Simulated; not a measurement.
# Ag_C in C (Fd-3m), charge +1

Wanted: the geometry of Ag_C at charge +1 in C (Fd-3m), and the states that it brings. We take a cell of 128 host atoms with 1 C taken out and 1 Ag put in.

Calculated with an electronic-structure code; plane-wave PAW DFT, PBEsol; relaxation and single points of a defect supercell at fixed charge in a uniform background.

## Step 1: Starting point

The cell holds 128 atoms: 127 C and 1 Ag. Its edges and angles: a = 10.052 Å, b = 10.052 Å, c = 10.052 Å, α = 60.0°, β = 60.0°, γ = 60.0°. It derives from C (space group Fd-3m). Nearest the centre at fractional (0.500, 0.500, 0.500): Ag85 at 0.00 Å, C86 at 1.54 Å, C54 at 1.54 Å, C78 at 1.54 Å, C84 at 1.54 Å, C53 at 2.51 Å, C55 at 2.51 Å, C83 at 2.51 Å. The cell carries charge +1.

Known beforehand: the electronic dielectric constant, 5.87, and the static one, 5.87, from a response run on this crystal (DFPT, PBEsol) at that run's own cell.

The cell's shortest repeat is 10.1 Å.

## Step 2: Relaxing the atoms, PBEsol

Each atom starts 0.05 Å or so off its site in a random direction: a symmetric start keeps its symmetry, and would miss off-centre moves and Jahn–Teller distortions. Forces are taken at one point at (¼, ¼, ¼). The cell holds 1 electron fewer than the neutral one, with a uniform background that keeps it neutral on the whole.

File qp1.relax/input.yaml:

```yaml
crystal:
  lattice:
    - [0.0, 7.10752372, 7.10752372]
    - [7.10752372, 0.0, 7.10752372]
    - [7.10752372, 7.10752372, 0.0]
  atoms:
    - { symbol: C, position: [0.0, 0.0, 0.0] }
    - { symbol: C, position: [0.0625, 0.0625, 0.0625] }
[... 19 atom lines left out ...]
    - { symbol: C, position: [0.0625, 0.5625, 0.5625] }
[... 1 atom line left out ...]
    - { symbol: C, position: [0.0625, 0.5625, 0.8125] }
[... 21 atom lines left out ...]
    - { symbol: C, position: [0.3125, 0.3125, 0.5625] }
    - { symbol: C, position: [0.25, 0.25, 0.75] }
    - { symbol: C, position: [0.3125, 0.3125, 0.8125] }
[... 3 atom lines left out ...]
    - { symbol: C, position: [0.3125, 0.5625, 0.3125] }
    - { symbol: C, position: [0.25, 0.5, 0.5] }
    - { symbol: C, position: [0.3125, 0.5625, 0.5625] }
    - { symbol: C, position: [0.25, 0.5, 0.75] }
    - { symbol: C, position: [0.3125, 0.5625, 0.8125] }
[... 2 atom lines left out ...]
    - { symbol: C, position: [0.25, 0.75, 0.25] }
    - { symbol: C, position: [0.3125, 0.8125, 0.3125] }
    - { symbol: C, position: [0.25, 0.75, 0.5] }
    - { symbol: C, position: [0.3125, 0.8125, 0.5625] }
    - { symbol: C, position: [0.25, 0.75, 0.75] }
[... 6 atom lines left out ...]
    - { symbol: C, position: [0.5625, 0.0625, 0.5625] }
[... 1 atom line left out ...]
    - { symbol: C, position: [0.5625, 0.0625, 0.8125] }
[... 3 atom lines left out ...]
    - { symbol: C, position: [0.5625, 0.3125, 0.3125] }
    - { symbol: C, position: [0.5, 0.25, 0.5] }
    - { symbol: C, position: [0.5625, 0.3125, 0.5625] }
    - { symbol: C, position: [0.5, 0.25, 0.75] }
    - { symbol: C, position: [0.5625, 0.3125, 0.8125] }
[... 1 atom line left out ...]
    - { symbol: C, position: [0.5625, 0.5625, 0.0625] }
    - { symbol: C, position: [0.5, 0.5, 0.25] }
    - { symbol: C, position: [0.5625, 0.5625, 0.3125] }
    - { symbol: Ag, position: [0.5, 0.5, 0.5] }
    - { symbol: C, position: [0.5625, 0.5625, 0.5625] }
    - { symbol: C, position: [0.5, 0.5, 0.75] }
    - { symbol: C, position: [0.5625, 0.5625, 0.8125] }
[... 1 atom line left out ...]
    - { symbol: C, position: [0.5625, 0.8125, 0.0625] }
    - { symbol: C, position: [0.5, 0.75, 0.25] }
    - { symbol: C, position: [0.5625, 0.8125, 0.3125] }
    - { symbol: C, position: [0.5, 0.75, 0.5] }
    - { symbol: C, position: [0.5625, 0.8125, 0.5625] }
[... 7 atom lines left out ...]
    - { symbol: C, position: [0.8125, 0.0625, 0.5625] }
[... 4 atom lines left out ...]
    - { symbol: C, position: [0.75, 0.25, 0.25] }
    - { symbol: C, position: [0.8125, 0.3125, 0.3125] }
    - { symbol: C, position: [0.75, 0.25, 0.5] }
    - { symbol: C, position: [0.8125, 0.3125, 0.5625] }
    - { symbol: C, position: [0.75, 0.25, 0.75] }
[... 2 atom lines left out ...]
    - { symbol: C, position: [0.8125, 0.5625, 0.0625] }
    - { symbol: C, position: [0.75, 0.5, 0.25] }
    - { symbol: C, position: [0.8125, 0.5625, 0.3125] }
    - { symbol: C, position: [0.75, 0.5, 0.5] }
[... 5 atom lines left out ...]
    - { symbol: C, position: [0.75, 0.75, 0.25] }
[... 4 atom lines left out ...]
    - { symbol: C, position: [0.8125, 0.8125, 0.8125] }
  host:
    repeats: [4, 4, 4]
    atoms:
      - { symbol: C, position: [0.0, 0.0, 0.0] }
      - { symbol: C, position: [0.25, 0.25, 0.25] }
total_charge: 1
basis:
  ecutwfc: 420
  xc_grid: 2
hamiltonian:
  xc: pbesol
  pseudopotentials: { kind: paw, paw: { folder: soft_1 }, xc_functional: pbe }
kpoints:
  mp_grid: { grid: [1, 1, 1], shift: [0.25, 0.25, 0.25] }
scf:
  occupations: { method: fixed }
  max_iter: 80
output:
  forces: true
  charged_corrections:
    epsilon: 5.87
    static_epsilon: 5.87
    defect_position: [0.5, 0.5, 0.5]
relax:
  f_tol: 0.02
  max_steps: 80
  random_displacement: { amplitude: 0.05, seed: 3627 }
checkpoint:
  write: "../qp1.relax.run"
  compress: false
  write_wavefunctions: true
  write_every: 100000
```

On the command line:

```sh
dft run input.yaml --threads 4 --pin off --max-ram 7536MiB --backend cpu --events-out ev --progress --plain --runs-dir out
```

Numbers of over 12 decimals in the logs are rounded to 6 here.

The program printed:

```text
[... repeated set-up lines and file paths are left out, and long positions are rounded to six places ...]
Engine: dft, aarch64-unknown-linux-gnu
Pseudopotentials: kind: paw
Pseudopotential: C, paw, valence charge 4, recommended cutoff 420 eV (normal), soft_1/C.paw
Pseudopotential: Ag, paw, valence charge 19, recommended cutoff 420 eV (normal), soft_1/Ag.paw
Functional definition: PBEsol
  exchange = pbesol_x
  correlation = pbesol_c
Crystal: 128 atoms, lattice volume = 718.100 Å³
Basis set: ecut = 420 eV, 14163 PW (Γ), exchange–correlation on 144×144×144 points (8 copies of the dense FFT grid, shifted against one another)
Bands: 391, of which v1, the nominal top of the filled ones, is band 263 counted from 1 (262 counted from 0)
Symmetry: 1 space group operations
k-points: 1
Non-local potential: C, projectors of the file, l = 0: 2, l = 1: 2, l = 2: 1
Non-local potential: Ag, projectors of the file, l = 0: 3, l = 1: 2, l = 2: 2, l = 3: 1
PAW form: soft (Blöchl's): semilocal exchange-correlation on the pseudo side does not see the compensation charge
PAW frozen core: C, regenerated for the run's functional, and the local potential with it (the file was generated under x = pbe(κ = 0.804, μ = 0.219515), c = pbe(β = 0.066725))
PAW frozen core: Ag, regenerated for the run's functional, and the local potential with it (the file was generated under x = pbe(κ = 0.804, μ = 0.219515), c = pbe(β = 0.066725))
PAW one-centre angular grid: C, 110 points (default); XC on 64 Gauss nodes
PAW one-centre angular grid: Ag, 590 points (default); XC on 64 Gauss nodes
Initial density: superposition of atomic densities (chi_scale 0.1, normalization cell, long waves kept (reshape's long-wave potential 0.34 eV rms))
Initial wavefunctions: pseudopotential atomic-orbital guess
Functional: x = pbesol(κ = 0.804, μ = 0.123457), c = pbesol(β = 0.046)
SCF iter   1: F=—  HF=-38867.153139 eV  |F-HF|=—  |Δ(HF+E_count)|=         —  Δρ=1.43e-1  dr2=1.06e2  ethr=3.10e-3  ⟨swp⟩=4.0  Hψ=1315  notcnv=0  defer=126
preconditioner: auto → Resta (q_TF=auto, 2.590 Å⁻¹)  ε∞=4.4  [insulator: Δε(μ)=0.077 eV  Ē_g=17.188 eV  n_scr=180 (ndim 8)  ℏωp=31.5 eV  f_vac=0.000  ε∞_Penn≈4.4]
SCF iter   2: F=—  HF=-38838.399003 eV  |F-HF|=—  |Δ(HF+E_count)|=    2.88e1  Δρ=7.73e-2  dr2=3.19e1  ethr=3.10e-3  ⟨swp⟩=3.0  Hψ=662  notcnv=0  defer=126
SCF iter   3: F=—  HF=-38829.573585 eV  |F-HF|=—  |Δ(HF+E_count)|=    8.83e0  Δρ=3.36e-2  dr2=1.04e1  ethr=3.10e-3  ⟨swp⟩=4.0  Hψ=538  notcnv=0  defer=126
SCF iter   4: F=—  HF=-38827.038697 eV  |F-HF|=—  |Δ(HF+E_count)|=    2.53e0  Δρ=1.66e-2  dr2=2.28e0  ethr=1.99e-3  ⟨swp⟩=3.0  Hψ=671  notcnv=0  defer=123
SCF iter   5: F=—  HF=-38827.369483 eV  |F-HF|=—  |Δ(HF+E_count)|=   3.31e-1  Δρ=1.92e-2  dr2=3.48e0  ethr=4.33e-4  ⟨swp⟩=4.0  Hψ=540  notcnv=0  defer=126
SCF iter   6: F=—  HF=-38826.898227 eV  |F-HF|=—  |Δ(HF+E_count)|=   4.71e-1  Δρ=1.41e-2  dr2=1.84e0  ethr=4.33e-4  ⟨swp⟩=3.0  Hψ=275  notcnv=0  defer=126
SCF iter   7: F=—  HF=-38826.716472 eV  |F-HF|=—  |Δ(HF+E_count)|=   1.82e-1  Δρ=8.14e-3  dr2=6.07e-1  ethr=3.49e-4  ⟨swp⟩=3.0  Hψ=664  notcnv=0  defer=125
SCF iter   8: F=—  HF=-38826.678458 eV  |F-HF|=—  |Δ(HF+E_count)|=   3.80e-2  Δρ=4.12e-3  dr2=1.46e-1  ethr=1.15e-4  ⟨swp⟩=2.0  Hψ=273  notcnv=0  defer=120
SCF iter   9: F=—  HF=-38826.715820 eV  |F-HF|=—  |Δ(HF+E_count)|=   3.74e-2  Δρ=1.17e-2  dr2=1.24e0  ethr=2.78e-5  ⟨swp⟩=3.0  Hψ=537  notcnv=0  defer=126  recentre
SCF iter  10: F=—  HF=-38826.673859 eV  |F-HF|=—  |Δ(HF+E_count)|=   4.20e-2  Δρ=5.06e-3  dr2=2.34e-1  ethr=2.78e-5  ⟨swp⟩=3.0  Hψ=537  notcnv=0  defer=126
SCF iter  11: F=—  HF=-38826.673949 eV  |F-HF|=—  |Δ(HF+E_count)|=   8.97e-5  Δρ=6.45e-3  dr2=3.82e-1  ethr=2.78e-5  ⟨swp⟩=3.0  Hψ=275  notcnv=0  defer=126
SCF iter  12: F=—  HF=-38826.662037 eV  |F-HF|=—  |Δ(HF+E_count)|=   1.19e-2  Δρ=1.93e-3  dr2=3.16e-2  ethr=2.78e-5  ⟨swp⟩=2.0  Hψ=272  notcnv=0  defer=120
SCF iter  13: F=—  HF=-38826.660292 eV  |F-HF|=—  |Δ(HF+E_count)|=   1.75e-3  Δρ=2.09e-3  dr2=3.76e-2  ethr=6.01e-6  ⟨swp⟩=2.0  Hψ=272  notcnv=0  defer=120
SCF iter  14: F=—  HF=-38826.658556 eV  |F-HF|=—  |Δ(HF+E_count)|=   1.74e-3  Δρ=4.08e-3  dr2=1.51e-1  ethr=6.01e-6  ⟨swp⟩=2.0  Hψ=274  notcnv=0  defer=120  recentre
SCF iter  15: F=—  HF=-38826.659118 eV  |F-HF|=—  |Δ(HF+E_count)|=   5.62e-4  Δρ=3.78e-3  dr2=1.30e-1  ethr=6.01e-6  ⟨swp⟩=2.0  Hψ=272  notcnv=0  defer=120
SCF iter  16: F=—  HF=-38826.656923 eV  |F-HF|=—  |Δ(HF+E_count)|=   2.19e-3  Δρ=6.42e-4  dr2=3.23e-3  ethr=6.01e-6  ⟨swp⟩=1.0  Hψ=271  notcnv=0  defer=120
SCF iter  17: F=—  HF=-38826.655897 eV  |F-HF|=—  |Δ(HF+E_count)|=   1.03e-3  Δρ=1.07e-3  dr2=1.04e-2  ethr=6.14e-7  ⟨swp⟩=1.0  Hψ=391  notcnv=0  defer=120
SCF iter  18: F=—  HF=-38826.656257 eV  |F-HF|=—  |Δ(HF+E_count)|=   3.60e-4  Δρ=5.27e-3  dr2=2.51e-1  ethr=6.14e-7  ⟨swp⟩=2.0  Hψ=532  notcnv=0  defer=120  recentre
SCF iter  19: F=—  HF=-38826.655622 eV  |F-HF|=—  |Δ(HF+E_count)|=   6.35e-4  Δρ=2.31e-3  dr2=4.85e-2  ethr=6.14e-7  ⟨swp⟩=1.0  Hψ=271  notcnv=0  defer=120
SCF iter  20: F=—  HF=-38826.661807 eV  |F-HF|=—  |Δ(HF+E_count)|=   6.18e-3  Δρ=1.30e-2  dr2=1.48e0  ethr=6.14e-7  ⟨swp⟩=2.0  Hψ=272  notcnv=0  defer=120  recentre
SCF iter  21: F=—  HF=-38826.655603 eV  |F-HF|=—  |Δ(HF+E_count)|=   6.20e-3  Δρ=1.22e-3  dr2=1.32e-2  ethr=6.14e-7  ⟨swp⟩=2.0  Hψ=532  notcnv=0  defer=120
SCF iter  22: F=—  HF=-38826.655565 eV  |F-HF|=—  |Δ(HF+E_count)|=   3.78e-5  Δρ=6.02e-4  dr2=3.25e-3  ethr=6.14e-7  ⟨swp⟩=1.0  Hψ=271  notcnv=0  defer=120
SCF iter  23: F=—  HF=-38826.655517 eV  |F-HF|=—  |Δ(HF+E_count)|=   4.85e-5  Δρ=3.99e-4  dr2=1.40e-3  ethr=6.14e-7  ⟨swp⟩=1.0  Hψ=271  notcnv=0  defer=120
SCF iter  24: F=—  HF=-38826.655478 eV  |F-HF|=—  |Δ(HF+E_count)|=   3.92e-5  Δρ=2.99e-4  dr2=7.88e-4  ethr=2.66e-7  ⟨swp⟩=1.0  Hψ=271  notcnv=0  defer=120
SCF iter  25: F=—  HF=-38826.655445 eV  |F-HF|=—  |Δ(HF+E_count)|=   3.31e-5  Δρ=1.23e-4  dr2=1.24e-4  ethr=1.50e-7  ⟨swp⟩=1.0  Hψ=271  notcnv=0  defer=120
SCF iter  26: F=—  HF=-38826.655434 eV  |F-HF|=—  |Δ(HF+E_count)|=   1.08e-5  Δρ=1.02e-4  dr2=8.92e-5  ethr=2.35e-8  ⟨swp⟩=2.0  Hψ=272  notcnv=0  defer=120
SCF iter  27: F=—  HF=-38826.655427 eV  |F-HF|=—  |Δ(HF+E_count)|=   6.89e-6  Δρ=4.89e-5  dr2=2.14e-5  ethr=1.70e-8  ⟨swp⟩=2.0  Hψ=272  notcnv=0  defer=120
SCF iter  28: F=—  HF=-38826.655427 eV  |F-HF|=—  |Δ(HF+E_count)|=   5.34e-7  Δρ=3.93e-5  dr2=1.23e-5  ethr=4.06e-9  ⟨swp⟩=2.0  Hψ=272  notcnv=0  defer=120
SCF iter  29: F=—  HF=-38826.655427 eV  |F-HF|=—  |Δ(HF+E_count)|=   3.75e-7  Δρ=4.84e-5  dr2=2.08e-5  ethr=1.90e-9  ⟨swp⟩=4.0  Hψ=859  notcnv=0
SCF iter  30: F=-38826.655423 eV  HF=-38826.655427 eV  |F-HF|=3.74e-6  |Δ(HF+E_count)|=   1.86e-7  Δρ=2.23e-5  dr2=4.28e-6  ethr=1.90e-9  ⟨swp⟩=2.0  Hψ=667  notcnv=0
SCF 1 converged in 30 iterations: F = -38826.655423 eV  dr2 = 4.28e-6
  greatest PAW one-centre occupation: 1.001 electrons in one spin orbital (limit 2), on the Ag atom at site 84 (counted from 0), in its partial waves of l = 0
relax step   1: F+E_penalty+E_count = -38826.65542316 eV  Δ(F+E_penalty+E_count) = +0.000e0 eV  max|allowed force component| = 1.770e1 eV/Å  Δτ_max = 0.0000 Å  (30 SCF iters, dr2 threshold 1.00e-5 eV, accepted)
[... the SCF cycles and remarks between the steps are left out from here to the last step ...]
relax step   2: F+E_penalty+E_count = -38843.16984859 eV  Δ(F+E_penalty+E_count) = -1.651e1 eV  max|allowed force component| = 5.658e0 eV/Å  Δτ_max = 0.1951 Å  (7 SCF iters, dr2 threshold 1.00e-4 eV, accepted)
relax step   3: F+E_penalty+E_count = -38845.68381447 eV  Δ(F+E_penalty+E_count) = -2.514e0 eV  max|allowed force component| = 5.529e0 eV/Å  Δτ_max = 0.2000 Å  (9 SCF iters, dr2 threshold 1.00e-4 eV, accepted)
relax step   4: F+E_penalty+E_count = -38846.31839759 eV  Δ(F+E_penalty+E_count) = -6.346e-1 eV  max|allowed force component| = 7.669e-1 eV/Å  Δτ_max = 0.2000 Å  (9 SCF iters, dr2 threshold 1.00e-4 eV, accepted)
relax step   5: F+E_penalty+E_count = -38845.22845706 eV  Δ(F+E_penalty+E_count) = +1.090e0 eV  max|allowed force component| = 4.458e0 eV/Å  Δτ_max = 0.2000 Å  (7 SCF iters, dr2 threshold 3.68e-5 eV, rejected (line search))
relax step   6: F+E_penalty+E_count = -38846.44816874 eV  Δ(F+E_penalty+E_count) = -1.298e-1 eV  max|allowed force component| = 1.715e-1 eV/Å  Δτ_max = 0.0581 Å  (10 SCF iters, accepted)
relax step   7: F+E_penalty+E_count = -38846.45348457 eV  Δ(F+E_penalty+E_count) = -5.316e-3 eV  max|allowed force component| = 8.816e-2 eV/Å  Δτ_max = 0.0058 Å  (7 SCF iters, dr2 threshold 1.84e-6 eV, accepted)
relax step   8: F+E_penalty+E_count = -38846.45432180 eV  Δ(F+E_penalty+E_count) = -8.372e-4 eV  max|allowed force component| = 4.110e-2 eV/Å  Δτ_max = 0.0023 Å  (6 SCF iters, dr2 threshold 4.86e-7 eV, accepted)
relax step   9: F+E_penalty+E_count = -38846.45136521 eV  Δ(F+E_penalty+E_count) = +2.957e-3 eV  max|allowed force component| = 1.744e-1 eV/Å  Δτ_max = 0.0165 Å  (8 SCF iters, rejected (line search))
SCF iter   1: F=—  HF=-38846.456611 eV  |F-HF|=—  |Δ(HF+E_count)|=         —  Δρ=9.88e-4  dr2=8.65e-3  ethr=2.01e-5  ⟨swp⟩=5.0  Hψ=526  notcnv=0  defer=126
SCF iter   2: F=—  HF=-38846.456346 eV  |F-HF|=—  |Δ(HF+E_count)|=   2.64e-4  Δρ=9.03e-4  dr2=1.07e-2  ethr=1.65e-6  ⟨swp⟩=2.0  Hψ=541  notcnv=0  defer=126
SCF iter   3: F=—  HF=-38846.455401 eV  |F-HF|=—  |Δ(HF+E_count)|=   9.45e-4  Δρ=2.92e-4  dr2=4.67e-4  ethr=1.65e-6  ⟨swp⟩=2.0  Hψ=286  notcnv=0  defer=120
SCF iter   4: F=—  HF=-38846.455392 eV  |F-HF|=—  |Δ(HF+E_count)|=   9.12e-6  Δρ=1.21e-4  dr2=1.69e-4  ethr=8.88e-8  ⟨swp⟩=2.0  Hψ=533  notcnv=0  defer=120
SCF iter   5: F=—  HF=-38846.455318 eV  |F-HF|=—  |Δ(HF+E_count)|=   7.42e-5  Δρ=3.91e-5  dr2=1.33e-5  ethr=3.22e-8  ⟨swp⟩=2.0  Hψ=318  notcnv=0  defer=120
SCF iter   6: F=—  HF=-38846.454634 eV  |F-HF|=—  |Δ(HF+E_count)|=   6.84e-4  Δρ=1.19e-5  dr2=6.66e-7  ethr=2.54e-9  ⟨swp⟩=2.0  Hψ=411  notcnv=0  defer=120
SCF iter   7: F=-38846.454634 eV  HF=-38846.454634 eV  |F-HF|=3.76e-8  |Δ(HF+E_count)|=   4.49e-8  Δρ=3.75e-6  dr2=8.32e-8  ethr=1.90e-11  ⟨swp⟩=3.0  Hψ=1241  notcnv=0
SCF 10 converged in 7 iterations: F = -38846.454634 eV  dr2 = 8.32e-8
relax step  10: F+E_penalty+E_count = -38846.45463434 eV  Δ(F+E_penalty+E_count) = -3.125e-4 eV  max|allowed force component| = 1.513e-2 eV/Å  Δτ_max = 0.0056 Å  (7 SCF iters, accepted)
NSCF: frozen V_eff on 1 k-points
the band table was solved once a step of the walk had ended and its energy, with any forces and stress, was formed, with the checks that follow a solve (1783 applications of the Hamiltonian). They found nothing against the state; [...]
SCF converged after 7 iterations
Free energy (F): -38846.454634 eV
Harris-Foulkes:  -38846.454634 eV  (|F-HF|=3.76e-8)
Internal energy: -38846.454634 eV  (E = F + TS)
E sigma→0 (E₀):  -38846.454634 eV
Fermi energy:    15.251004 eV
--- Per-component energies (eV) ---
  E_band       = 2090.125103
  E_kinetic    = 11930.795335
  E_local      = -10043.033820  (includes V_loc(G=0)·N_el)
  E_nonlocal   = 2956.344540
  E_hartree    = 3206.574280
  E_xc         = -6187.363112
  E_vxc        = -7670.952051  (∫ρ·V_xc dr)
  E_paw        = -16093.182937  (= ΣΔE_a)
  E_vpaw       = -1496.168686  (= ΣTr[D̂ρ^β])
  E_aug_tail   = 0.002958  (compensation charges beyond the density's cutoff)
  E_ewald      = -24619.594381
  E_core_change = 3.002502  (= ΣΔE_core)
  E_smearing   = -0.000000  (= −TS)
  E_closure    = 0.000000  (closes the sum)
  E_deformation_potential = 22.170011  (in the stress; not in F)
  Σ components = -38846.454634   (vs F -38846.454634, Δ=0.00e0)
--- Forces (eV/Å), atoms counted from 1 ---
  atom   1  C      0.00049739    -0.00017984     0.00034335
  atom   2  C     -0.00037935    -0.00078473     0.00010553
  [... 50 atoms left out ...]
  atom  53  C      0.00370841    -0.00143515     0.00092954
  atom  54  C     -0.01122356     0.00959839     0.00065542
  atom  55  C      0.00162047    -0.00370036    -0.00045899
  [... 5 atoms left out ...]
  atom  61  C      0.00222263    -0.00037120    -0.00061981
  [... 16 atoms left out ...]
  atom  78  C     -0.00231148    -0.00820355    -0.00893040
  atom  79  C      0.00181063    -0.00455001     0.00393414
  [... 4 atoms left out ...]
  atom  84  C      0.00048831     0.00218043    -0.01077871
  atom  85  Ag    -0.01073599    -0.01333350    -0.00248166
  atom  86  C      0.01512813     0.01393714     0.00986385
  atom  87  C      0.00217762    -0.00094295    -0.00089370
  [... 41 atoms left out ...]
  max |Σ_I F_I| component: 1.16e-4 eV/Å
--- Charged-cell corrections in eV (Makov–Payne, q = +1.000 e, ε = 5.870) ---
  F (periodic)     = -38846.454634  (uncorrected; the corrections below are reported, never added to it)
  E_corr1          = +0.395605  (monopole, q²α_M/2εL)
  F Makov-Payne    = -38846.059029  (F + E_corr1; no measured alignment; for a localised charge, not one spread in a band: unchecked)
  no potential alignment in this run, which stands beside a crystal: run the host's input off dft write-host-input, and read the two finished runs by dft place-levels (neither reads a slab, a wire or a sheet, whose cell leaves a vacuum)
--- Band table (eV) ---
  k-point 0: bands = ["-79.8669", "-43.5281", "-43.4196", "-43.3656", [... 383 left out ...] "24.7355", "24.8056", "24.8079", "24.8311"]
--- Relaxed structure (10 steps of the walk, 8 accepted, 0 SCFs on fresh bases) ---
  F+E_penalty+E_count = -38846.45463434 eV   max|allowed force component| = 1.513e-2 eV/Å
  atoms:
    - { symbol: C, position: [-0.000260, -0.000413, -0.000143] }
    - { symbol: C, position: [0.062047, 0.062507, 0.062171] }
    [... 50 atoms left out ...]
    - { symbol: C, position: [0.241682, 0.501469, 0.498916] }
    - { symbol: C, position: [0.270356, 0.575936, 0.570206] }
    - { symbol: C, position: [0.247743, 0.499951, 0.750077] }
    [... 5 atoms left out ...]
    - { symbol: C, position: [0.243459, 0.754251, 0.498820] }
    [... 16 atoms left out ...]
    - { symbol: C, position: [0.576083, 0.277988, 0.576059] }
    - { symbol: C, position: [0.501545, 0.245292, 0.754184] }
    [... 4 atoms left out ...]
    - { symbol: C, position: [0.570071, 0.575771, 0.271022] }
    - { symbol: Ag, position: [0.498617, 0.509705, 0.499573] }
    - { symbol: C, position: [0.582163, 0.570055, 0.581990] }
    - { symbol: C, position: [0.503263, 0.499267, 0.756858] }
    [... 41 atoms left out ...]
```

Elapsed: 3.4 min, on 4 threads of Arm Neoverse V1, shared host; peak memory 1.9 GiB; 13 min of CPU time.

Step by step:

| step | energy less that of the first step (eV) | largest force component (eV/Å) |
| --- | --- | --- |
| 1 | 0.0000 | 17.7004 |
| 2 | -16.5144 | 5.6577 |
| 3 | -19.0284 | 5.5288 |
| 4 | -19.6630 | 0.7669 |
| 5 | -18.5730 | 4.4585 |
| 6 | -19.7927 | 0.1715 |
| 7 | -19.7981 | 0.0882 |
| 8 | -19.7989 | 0.0411 |
| 9 | -19.7959 | 0.1744 |
| 10 | -19.7992 | 0.0151 |

Relaxation steps 5, 9 were tried and not accepted.

The atoms that moved most (Å, from the sites as typed, ahead of the random displacement, the mean shift of all atoms taken out):

| atom | dx | dy | dz | length |
| --- | --- | --- | --- | --- |
| C86 | 0.194 | 0.281 | 0.196 | 0.394 |
| C54 | 0.152 | -0.242 | -0.201 | 0.350 |
| C84 | -0.198 | -0.238 | 0.151 | 0.345 |
| C78 | -0.147 | 0.196 | -0.146 | 0.285 |
| Ag85 | 0.068 | -0.010 | 0.062 | 0.093 |
| C117 | 0.020 | 0.075 | 0.046 | 0.091 |
| C87 | 0.046 | 0.075 | 0.021 | 0.090 |
| C53 | 0.005 | -0.064 | -0.046 | 0.079 |

The largest force component ends at 0.0151 eV/Å, within the tolerance of 0.02 eV/Å. The energy fell by 19.80 eV, counted from the randomly displaced start.

Neighbours of Ag85 at the end:

| atom | distance (Å) |
| --- | --- |
| C86 | 1.862 |
| C54 | 1.878 |
| C84 | 1.880 |
| C78 | 1.902 |
| C93 | 2.451 |
| C61 | 2.513 |
| C91 | 2.516 |
| C55 | 2.522 |
| C115 | 2.529 |
| C87 | 2.558 |
| C117 | 2.564 |

(Part 1 of 2 ends here.)

[Logs are printed without paths, hosts, clocks, repeated set-up lines and the standing remarks that a program may print on its own settings, such as how far it seeks lower states.]

[Hosts, paths, dates, database ids (printed as entryN), source tags and the programs' standing remarks are cut or masked in the printed files.]

[A defect's name tells the site on which it was built; relaxed atoms can leave that site.]

[For some hosts the program warned that the k-mesh of the response run may be too coarse for force constants and the static dielectric constant; such warnings are not shown here.]
